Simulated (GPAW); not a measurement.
A computed Fe K-edge spectrum of one site in a crystal of C and Fe, with its zero at a photon energy of about 7091.4 eV (LDA puts this hole about 16 eV below PBE, itself good to a few eV). Method: GPAW, LDA, excited-electron core hole (neutral cell) in a small cell, dipole transitions, broadening that rises with energy.

Energy from the lowest empty level; intensity scaled to a mean of 1 over the first 20 eV:

| E (eV) | intensity |
| --- | --- |
| -2.0 | 0.00 |
| -1.0 | 0.01 |
| 0.0 | 0.20 |
| 1.0 | 0.34 |
| 2.0 | 0.41 |
| 3.0 | 0.46 |
| 4.0 | 0.48 |
| 5.0 | 0.56 |
| 6.0 | 0.77 |
| 7.0 | 0.63 |
| 8.0 | 0.65 |
| 9.0 | 0.75 |
| 10.0 | 0.93 |
| 11.0 | 1.20 |
| 12.0 | 1.31 |
| 13.0 | 1.32 |
| 14.0 | 1.35 |
| 15.0 | 1.38 |
| 16.0 | 1.41 |
| 17.0 | 1.49 |
| 18.0 | 1.62 |
| 19.0 | 1.83 |
| 20.0 | 2.02 |
| 21.0 | 2.08 |
| 22.0 | 2.01 |
| 23.0 | 1.88 |
| 24.0 | 1.72 |
| 25.0 | 1.53 |
| 26.0 | 1.38 |
| 27.0 | 1.30 |
| 28.0 | 1.26 |
| 29.0 | 1.26 |
| 30.0 | 1.28 |
| 31.0 | 1.31 |
| 32.0 | 1.33 |

Which coordination does this site have?

A K edge sees empty p states. The weak features of the first eV are p character mixed into the empty d bands; the main 4p edge lies above them. It is atom 1 of Fe3C (P6_322), with 2 C at 1.93 Å (bent, 127°, site symmetry 2). Its main maxima below 30 eV lie at 6.0 eV (0.77) and 20.9 eV (2.08). A near-edge spectrum doesn't fix the structure by itself; it is matched against candidates. The hole lies in one spin channel, while the script sums the empty states of both and takes the lower zero; where the two channels are split, this blurs and shifts the curve. Quadrupole 1s→3d transitions, which feed the pre-edge, are not in the dipole spectrum. The spins start ferromagnetically in a simple order, which needn't be the measured one; gap and edge can depend on it. The holes are only 6.4 Å apart, so the shape is probably not converged with cell size; no larger cell was run here. The mesh is coarse (0.34 Å⁻¹ between points), so small maxima may be mesh ripples. Lifetime broadening is put in by hand, and intensities beyond about 20 eV depend on it and on the partial waves. The structure is a computed Materials Project entry and may be a hypothetical form.

What the underlying runs cost (GPAW, LDA, spin-polarised, Fe3C, cutoff 430 eV), all on 4 MPI ranks of Arm Neoverse V2, shared host:

| run | atoms | k-mesh | spectrum's k-mesh | empty bands | core hole | wall time |
| --- | --- | --- | --- | --- | --- | --- |
| SCF | 8 | 5×5×5 | – | – | – | 1.9 min |
| core-level spectrum | 24 | 3×3×3 | 3×3×3 | 238 | XCH | 19 min |

[Hosts, paths, dates, database ids (printed as entryN), source tags and the programs' standing remarks are cut or masked in the printed files.]

[Lists of maxima count a maximum above −3 eV only where it reaches 4 % of the highest in the window and stands out from its surroundings by 2 % of it (1.5 % where it reaches 55 %); shoulders and weaker maxima are passed over, and of the rest the first, up to two pre-edge ones and the few strongest are named.]
